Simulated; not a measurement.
# CaH2O2 (model structure): convergence and level of theory in optics

How far do the settings move the optical read-outs of CaH2O2 (model structure)? The structure is a model built here, which may or may not match a known phase.

Calculated with an electronic-structure code; DFT, PBE, plane-wave PAW, default files, scalar-relativistic, independent-particle optical response without local fields.

### Step 1. The starting structure

The cell holds 5 atoms: 1 Ca, 2 O and 2 H. Cell: a = 3.444 Å, b = 3.444 Å, c = 32.502 Å, α = 90.0°, β = 90.0°, γ = 60.0°. All Mg replaced by Ca in a single layer of MgH2O2. Vacuum lies along c. The height across the vacuum is the one that the program set for its solve, not the one typed.

### Step 2. Relaxation

The structure was built or cut out here, so it is relaxed before any spectrum is computed.

This step: DFT, PBE, plane-wave PAW, default files, scalar-relativistic, relaxation.

File input.yaml:

```yaml
crystal:
  lattice:
    - [3.44400597, 0.0, 0.0]
    - [1.72200299, 2.98259666, 0.0]
    - [0.0, 0.0, 19.9770838]
  atoms:
    - { symbol: Ca, position: [0.3333, 0.3333, 0.5] }
    - { symbol: O, position: [0.0, 0.0, 0.55723779] }
    - { symbol: O, position: [0.6666, 0.6666, 0.44276221] }
    - { symbol: H, position: [0.9717, 0.9717, 0.60890099] }
    - { symbol: H, position: [0.6949, 0.6949, 0.39109901] }
  periodic: [true, true, false]
kpoints:
  mp_grid: { grid: [9, 9, 1] }
scf:
  occupations: { method: fermi_dirac, width: 0.05 }
hamiltonian:
  xc: pbe
  pseudopotentials: { kind: paw }
output:
  forces: true
  stress: true
relax:
  f_tol: 0.02
  max_steps: 50
  cell: {}
```

Command:

```bash
$ dft run input.yaml --threads 4 --pin off --max-ram 8192MiB --backend cpu --events-out ev --progress --plain --runs-dir out
```

Numbers of over 12 decimals in the logs are rounded to 6 here.

Log:

```text
[...]
cell:  # Å, volume = 370.8076 Å³
    - [3.629492, -0.000107475, 0]
    - [1.814653, 3.143286, 0]
    - [0, 0, 32.502097]
  atoms:
    - { symbol: Ca, position: [0.333300, 0.333300, 0.307320] }
    - { symbol: O, position: [-3.895819920226402e-5, -3.895819920226391e-5, 0.342191] }
    - { symbol: O, position: [0.666639, 0.666639, 0.272449] }
    - { symbol: H, position: [0.999964, 0.999964, 0.371933] }
    - { symbol: H, position: [0.666636, 0.666636, 0.242707] }
[key lines of the parts left out:]
SCF converged after 6 iterations
Free energy (F): -2987.861170 eV
Fermi energy:    -3.025150 eV
P = ½ c Tr σ = 0.0216 N/m
```

Elapsed: 14 s, on 4 threads of Intel Xeon Platinum 8375C at 2.90GHz (Ice Lake), shared host; peak memory 0.78 GiB.

With the open boundary the program solves in a cell lengthened to 32.5 Å along the normal; volumes below are of that cell.

The steps of the relaxation:

```csv
step,energy less that of the first step (eV),largest force component (eV/Å),volume (Å³)
1,0.0000,3.4733,333.86
2,-0.3607,1.1156,354.12
3,-0.3867,0.4600,366.00
4,-0.3974,0.0391,365.18
5,-0.3986,0.0011,365.10
6*,-0.4313,0.0057,365.10
7,-0.4310,0.0319,369.99
8,-0.4305,0.0015,370.81
9*,-0.4340,0.0009,370.81
```

Relaxation steps marked * repeat the geometry before them on a plane-wave basis chosen anew for their cell, so energy and pressure can jump there.

Forces are held to the 4 operations that the run works with; a distortion that breaks them can't arise in this run.

```
cell as run  before  after  change
      a (Å)   3.444  3.629  +5.4 %
      b (Å)   3.444  3.629  +5.4 %
```

The atoms that moved most (Å, along periodic axes as changes of fractional coordinates times the final cell, across vacuum about the mean position):

| atom | dx | dy | dz | length |
| --- | --- | --- | --- | --- |
| H4 | 0.154 | 0.089 | -0.075 | 0.193 |
| H5 | -0.154 | -0.089 | 0.075 | 0.193 |
| O2 | 0.000 | 0.000 | -0.010 | 0.010 |
| O3 | 0.000 | 0.000 | 0.010 | 0.010 |

The relaxed structure:

```cif
data_structure
_symmetry_space_group_name_H-M 'P 1'
_symmetry_Int_Tables_number 1
_cell_length_a 3.6295
_cell_length_b 3.6295
_cell_length_c 32.5021
_cell_angle_alpha 90.000
_cell_angle_beta 90.000
_cell_angle_gamma 60.003
_cell_volume 370.81
loop_
_atom_site_label
_atom_site_type_symbol
_atom_site_fract_x
_atom_site_fract_y
_atom_site_fract_z
_atom_site_occupancy
Ca1 Ca 0.33330 0.33330 0.30732 1
O2 O 0.99996 0.99996 0.34219 1
O3 O 0.66664 0.66664 0.27245 1
H4 H 0.99996 0.99996 0.37193 1
H5 H 0.66664 0.66664 0.24271 1
```

The relaxation ends with a largest force component of 8.7e-4 eV/Å.

### Step 3. Spectrum

With the density converged, the vertical transitions are summed over the zone.

This step: DFT, PBE, plane-wave PAW, default files, scalar-relativistic, independent-particle optical response without local fields.

File input.yaml:

```yaml
crystal:
  lattice:
    - [3.6294924128, -0.0001074754, 0.0]
    - [1.8146531353, 3.143286367, 0.0]
    - [0.0, 0.0, 19.2]
  atoms:
    - { symbol: Ca, position: [0.3333, 0.3333, 0.5] }
    - { symbol: O, position: [-3.89582e-05, -3.89582e-05, 0.5590301059] }
    - { symbol: O, position: [0.6666389582, 0.6666389582, 0.4409698941] }
    - { symbol: H, position: [0.9999637569, 0.9999637569, 0.6093774166] }
    - { symbol: H, position: [0.6666362431, 0.6666362431, 0.3906225834] }
kpoints:
  mp_grid: { grid: [8, 8, 1] }
scf:
  occupations: { method: fixed }
hamiltonian:
  xc: pbe
  pseudopotentials: { kind: paw }
output:
  optics:
    e_range: [0, 15]
    de: 0.05
    sigma: 0.05
    nscf_kmesh: { grid: [12, 12, 1] }
    bands: { spectra_wanted_up_to: 15 }
```

Log:

```text
[...]
Crystal: 5 atoms, lattice volume = 219.048 Å³
Basis set: ecut = 420 eV, 4205 PW (Γ)
Bands: 17, of which v1, the nominal top of the filled ones, is band 12 counted from 1 (11 counted from 0)
[...]
k-points: 21 of 64
[...]
SCF 1 converged in 10 iterations: F = -2987.861409 eV  dr2 = 1.17e-13
[...]
SCF converged after 10 iterations
Free energy (F): -2987.861409 eV
[...]
Fermi energy:    -3.021825 eV
[...]
(head of the table of spectra)
# eps_inf(xx yy zz) = 1.447803 1.447805 1.430399
# eps_inf_bands = all
# eps_inf_summed_bands(xx yy zz) = 1.409749 1.409752 1.403001
# eps_inf_completed(xx yy zz) = 1.447803 1.447805 1.430399
# k_sum = mesh_cells
# eps2_relative_error = 0.0006
# eps_inf_relative_error = 0.0051
# f_sum_n_eff(xx yy zz) = 11.764068 11.762890 13.935824 of n_electrons = 24.000000
# f_sum_n_eff_momentum_only(xx yy zz) = 11.469290 11.468610 13.658448
# n_bands = 53
# n_bands_set_by = photon_energy
# valid_up_to_ev = 20.320114
# evaluated_top_ev = 59.450000
# all_electron_strengths = true
# band_completion = completed
# lanczos_steps = 9
# wanted_up_to_ev = 15.000000
# change_inside_cells = 0.0010 (estimated)
```

The job ended after 15 s (4 threads; peak memory 1.2 GiB; 57 s of CPU time).

Numbers from this step:

```
static polarisability along x                         : 0.6842 Å
onset (0.5 % absorbance, or the direct gap if higher) : 3.719 eV
strongest absorbance peak                             : 10.74 eV
peak absorbance                                       : 10.75 %
least direct gap on the mesh                          : 3.716 eV
bands summed                                          : 53
spectra valid up to                                   : 20.32 eV
program's estimate of the k-sum error in Im epsilon   : 0.06 %
electrons in the f-sum                                : 11.76
```

The absorbance of the free sheet, E ∥ x or y has structure finer than the step of the table below, so its rows give means over 0.5 eV, whole bins alone (the curve runs from 0 to 15 eV). Peaks (eV: height): 7.30: 5.85, 7.90: 5.68, 10.20: 10.7, 10.75: 10.7, 11.85: 5.37, 13.25: 4.37, 14.35: 5.81.

Absorbance of the free sheet, E ∥ x or y against photon energy; means over each step:

| photon energy (eV) | absorbance of the free sheet, E ∥ x or y (%) |
| --- | --- |
| 3.0 | 0 |
| 3.5 | 0.0753 |
| 4.0 | 0.811 |
| 4.5 | 0.608 |
| 5.0 | 0.749 |
| 5.5 | 0.973 |
| 6.0 | 0.858 |
| 6.5 | 1.21 |
| 7.0 | 3.17 |
| 7.5 | 4.70 |
| 8.0 | 4.97 |
| 8.5 | 3.78 |
| 9.0 | 3.43 |
| 9.5 | 4.96 |
| 10.0 | 7.20 |
| 10.5 | 9.23 |
| 11.0 | 5.49 |
| 11.5 | 3.85 |
| 12.0 | 3.97 |
| 12.5 | 2.98 |
| 13.0 | 3.24 |
| 13.5 | 3.51 |
| 14.0 | 4.35 |
| 14.5 | 4.15 |

### Step 4. Open boundary along the normal

Images of the sheet along the normal can still act on each other, so their distance or their coupling is changed.

input.yaml, as its differences from that of step 3:

```diff
@@ -11,2 +11,3 @@
     - { symbol: H, position: [0.6666362431, 0.6666362431, 0.3906225834] }
+  periodic: [true, true, false]
 kpoints:
```

Log:

```text
[...]
Crystal: 5 atoms, lattice volume = 367.363 Å³
Basis set: ecut = 420 eV, 7091 PW (Γ)
Bands: 17, of which v1, the nominal top of the filled ones, is band 12 counted from 1 (11 counted from 0)
[...]
k-points: 21 of 64
[...]
SCF 1 converged in 9 iterations: F = -2987.861327 eV  dr2 = 3.94e-12
[...]
SCF converged after 9 iterations
Free energy (F): -2987.861327 eV
[...]
Fermi energy:    -4.922737 eV
[...]
(head of the table of spectra)
# eps_inf(xx yy zz) = 1.266926 1.266927 1.256477
# eps_inf_bands = all
# eps_inf_summed_bands(xx yy zz) = 1.244068 1.244069 1.239963
# eps_inf_completed(xx yy zz) = 1.266926 1.266927 1.256477
# k_sum = mesh_cells
# eps2_relative_error = 0.0005
# eps_inf_relative_error = 0.0059
# f_sum_n_eff(xx yy zz) = 11.726693 11.725254 13.879498 of n_electrons = 24.000000
# f_sum_n_eff_momentum_only(xx yy zz) = 11.436594 11.434376 13.615078
# n_bands = 71
# n_bands_set_by = photon_energy
# valid_up_to_ev = 20.138573
# evaluated_top_ev = 59.400000
# all_electron_strengths = true
# band_completion = completed
# lanczos_steps = 8
# wanted_up_to_ev = 15.000000
# change_inside_cells = 0.0006 (estimated)
```

Elapsed: 30 s, on 4 threads; peak memory 1.7 GiB.

Numbers from this step:

| Quantity | Value |
| --- | --- |
| static polarisability along x | 0.6840 Å |
| onset (0.5 % absorbance, or the direct gap if higher) | 3.721 eV |
| strongest absorbance peak | 10.73 eV |
| peak absorbance | 10.89 % |
| least direct gap on the mesh | 3.720 eV |
| bands summed | 71 |
| spectra valid up to | 20.14 eV |
| program's estimate of the k-sum error in Im epsilon | 0.05 % |
| electrons in the f-sum | 11.73 |

The absorbance of the free sheet has structure finer than the step of the table below, so its rows give means over 0.5 eV, whole bins alone (the curve runs from 0 to 15 eV). Peaks (eV: height): base run 7.30: 5.85, 7.90: 5.68, 10.20: 10.7, 10.75: 10.7, 11.85: 5.37, 13.25: 4.37, 14.35: 5.81; open boundary along the normal 7.20: 5.76, 8.30: 6.11, 10.35: 10.3, 10.75: 10.7, 11.90: 4.94, 14.30: 5.75.

The runs together. The absorbance of the free sheet by photon energy; means over each step:

| photon energy (eV) | base run (%) | open boundary along the normal (%) |
| --- | --- | --- |
| 3.0 | 0 | 0 |
| 3.5 | 0.0753 | 0.0702 |
| 4.0 | 0.811 | 0.821 |
| 4.5 | 0.608 | 0.618 |
| 5.0 | 0.749 | 0.711 |
| 5.5 | 0.973 | 0.915 |
| 6.0 | 0.858 | 1.07 |
| 6.5 | 1.21 | 1.11 |
| 7.0 | 3.17 | 3.03 |
| 7.5 | 4.70 | 4.62 |
| 8.0 | 4.97 | 5.19 |
| 8.5 | 3.78 | 4.13 |
| 9.0 | 3.43 | 3.04 |
| 9.5 | 4.96 | 4.51 |
| 10.0 | 7.20 | 7.43 |
| 10.5 | 9.23 | 9.70 |
| 11.0 | 5.49 | 5.44 |
| 11.5 | 3.85 | 3.59 |
| 12.0 | 3.97 | 3.78 |
| 12.5 | 2.98 | 3.39 |
| 13.0 | 3.24 | 2.93 |
| 13.5 | 3.51 | 3.45 |
| 14.0 | 4.35 | 4.70 |
| 14.5 | 4.15 | 4.03 |

The static polarisability stays at 0.684 Å, the least direct gap stays at 3.72 eV, the onset stays at 3.72 eV and the strongest peak stays at 10.7 eV, at 2.0 times the base run's time.

### Step 5. Scissors of 1.5 eV

The gap is opened by hand; the transitions move up and the static response falls.

input.yaml, as its differences from that of step 4:

```diff
@@ -11,3 +11,2 @@
     - { symbol: H, position: [0.6666362431, 0.6666362431, 0.3906225834] }
-  periodic: [true, true, false]
 kpoints:
@@ -24,2 +23,3 @@
     sigma: 0.05
+    scissors: 1.5
     nscf_kmesh: { grid: [12, 12, 1] }
```

Log:

```text
[...]
Crystal: 5 atoms, lattice volume = 219.048 Å³
Basis set: ecut = 420 eV, 4205 PW (Γ)
Bands: 17, of which v1, the nominal top of the filled ones, is band 12 counted from 1 (11 counted from 0)
[...]
k-points: 21 of 64
[...]
SCF 1 converged in 10 iterations: F = -2987.861409 eV  dr2 = 1.17e-13
[...]
SCF converged after 10 iterations
Free energy (F): -2987.861409 eV
[...]
Fermi energy:    -3.021825 eV
[...]
(head of the table of spectra)
# eps_inf(xx yy zz) = 1.389727 1.389715 1.382809
# eps_inf_bands = all
# eps_inf_summed_bands(xx yy zz) = 1.345661 1.345666 1.345748
# eps_inf_completed(xx yy zz) = 1.389727 1.389715 1.382809
# k_sum = mesh_cells
# eps2_relative_error = 0.0007
# eps_inf_relative_error = 0.0051
# f_sum_n_eff(xx yy zz) = 11.082062 11.081176 13.016440 of n_electrons = 24.000000
# f_sum_n_eff_momentum_only(xx yy zz) = 10.872447 10.872946 12.897668
# n_bands = 46
# n_bands_set_by = photon_energy
# valid_up_to_ev = 19.688818
# evaluated_top_ev = 59.200000
# all_electron_strengths = true
# band_completion = completed
# lanczos_steps = 10
# wanted_up_to_ev = 15.000000
# change_inside_cells = 0.0009 (estimated)
```

Run time: 14 s. Hardware: 4 threads; peak memory 1.1 GiB; 54 s of CPU time.

Read-outs, printed or worked out from the files:

* static polarisability along x: 0.5955 Å
* onset (0.5 % absorbance, or the direct gap if higher): 5.216 eV
* strongest absorbance peak: 11.71 eV
* peak absorbance: 12.08 %
* least direct gap on the mesh: 5.216 eV
* bands summed: 46
* spectra valid up to: 19.69 eV
* program's estimate of the k-sum error in Im epsilon: 0.07 %
* electrons in the f-sum: 11.08

The absorbance of the free sheet has structure finer than the step of the table below, so its rows give means over 0.5 eV, whole bins alone (the curve runs from 0 to 15 eV). Peaks (eV: height): base run 7.30: 5.85, 7.90: 5.68, 10.20: 10.7, 10.75: 10.7, 11.85: 5.37, 13.25: 4.37, 14.35: 5.81; scissors of 1.5 eV 8.80: 6.96, 9.40: 6.69, 11.70: 12.0, 12.25: 12.0, 13.35: 6.00, 14.75: 4.84.

The runs together. The absorbance of the free sheet by photon energy; means over each step:

```csv
photon energy (eV),base run (%),scissors of 1.5 eV (%)
3.0,0,0
3.5,0.0753,0
4.0,0.811,0
4.5,0.608,0
5.0,0.749,0.105
5.5,0.973,1.11
6.0,0.858,0.810
6.5,1.21,0.969
7.0,3.17,1.23
7.5,4.70,1.07
8.0,4.97,1.48
8.5,3.78,3.82
9.0,3.43,5.58
9.5,4.96,5.85
10.0,7.20,4.41
10.5,9.23,3.97
11.0,5.49,5.70
11.5,3.85,8.18
12.0,3.97,10.4
12.5,2.98,6.19
13.0,3.24,4.33
13.5,3.51,4.45
14.0,4.35,3.32
14.5,4.15,3.60
```

The static polarisability goes from 0.684 to 0.595 Å, the least direct gap goes from 3.72 to 5.22 eV, the onset goes from 3.72 to 5.22 eV and the strongest peak goes from 10.7 to 11.7 eV, at about the same cost.

### Step 6. A changed input

In this try the input is made faulty on purpose, to show what that does.

input.yaml, as its differences from that of step 5:

```diff
@@ -15,2 +15,3 @@
   occupations: { method: fixed }
+  max_iter: 60
 hamiltonian:
@@ -20,6 +21,5 @@
   optics:
-    e_range: [0, 15]
+    e_range: [20, 0]
     de: 0.05
     sigma: 0.05
-    scissors: 1.5
     nscf_kmesh: { grid: [12, 12, 1] }
```

Log:

```text
Error: invalid value for `output.optics.e_range`: [20, 0] eV must be finite with min < max
```

Run time: 0.05 s. Hardware: 4 threads; peak memory 0.13 GiB.

The run ended with an error.

The program's message: “Error: invalid value for `output.optics.e_range`: [20, 0] eV must be finite with min < max”

The change that led to it: output.optics.e_range = [20, 0].

The cure is to go back to the base run's input.

### Step 7. Cutoff, 600 eV

The plane-wave cutoff bounds the basis of the wave functions.

input.yaml, as its differences from that of step 6:

```diff
@@ -15,3 +15,2 @@
   occupations: { method: fixed }
-  max_iter: 60
 hamiltonian:
@@ -19,5 +18,7 @@
   pseudopotentials: { kind: paw }
+basis:
+  ecutwfc: 600
 output:
   optics:
-    e_range: [20, 0]
+    e_range: [0, 15]
     de: 0.05
```

Log:

```text
[...]
Crystal: 5 atoms, lattice volume = 219.048 Å³
Basis set: ecut = 600 eV, 7319 PW (Γ)
Bands: 17, of which v1, the nominal top of the filled ones, is band 12 counted from 1 (11 counted from 0)
[...]
k-points: 21 of 64
[...]
SCF 1 converged in 9 iterations: F = -2987.881979 eV  dr2 = 6.25e-12
[...]
SCF converged after 9 iterations
Free energy (F): -2987.881979 eV
[...]
Fermi energy:    -3.022944 eV
[...]
(head of the table of spectra)
# eps_inf(xx yy zz) = 1.447845 1.447846 1.430494
# eps_inf_bands = all
# eps_inf_summed_bands(xx yy zz) = 1.409834 1.409836 1.403150
# eps_inf_completed(xx yy zz) = 1.447845 1.447846 1.430494
# k_sum = mesh_cells
# eps2_relative_error = 0.0006
# eps_inf_relative_error = 0.0050
# f_sum_n_eff(xx yy zz) = 11.770608 11.769433 13.944033 of n_electrons = 24.000000
# f_sum_n_eff_momentum_only(xx yy zz) = 11.474135 11.473401 13.662179
# n_bands = 53
# n_bands_set_by = photon_energy
# valid_up_to_ev = 20.348239
# evaluated_top_ev = 59.450000
# all_electron_strengths = true
# band_completion = completed
# lanczos_steps = 11
# wanted_up_to_ev = 15.000000
# change_inside_cells = 0.0009 (estimated)
```

Run time: 25 s. Hardware: 4 threads; peak memory 1.5 GiB; 96 s of CPU time.

Numbers from this step:

- static polarisability along x: 0.6843 Å
- onset (0.5 % absorbance, or the direct gap if higher): 3.720 eV
- strongest absorbance peak: 10.22 eV
- peak absorbance: 10.78 %
- least direct gap on the mesh: 3.718 eV
- bands summed: 53
- spectra valid up to: 20.35 eV
- program's estimate of the k-sum error in Im epsilon: 0.06 %
- electrons in the f-sum: 11.77

(Part 1 of 2 ends here.)

[Logs are printed without paths, hosts, clocks, repeated set-up lines and the standing remarks that a program may print on its own settings, such as how far it seeks lower states.]

[Hosts, paths, dates, database ids (printed as entryN), source tags and the programs' standing remarks are cut or masked in the printed files.]
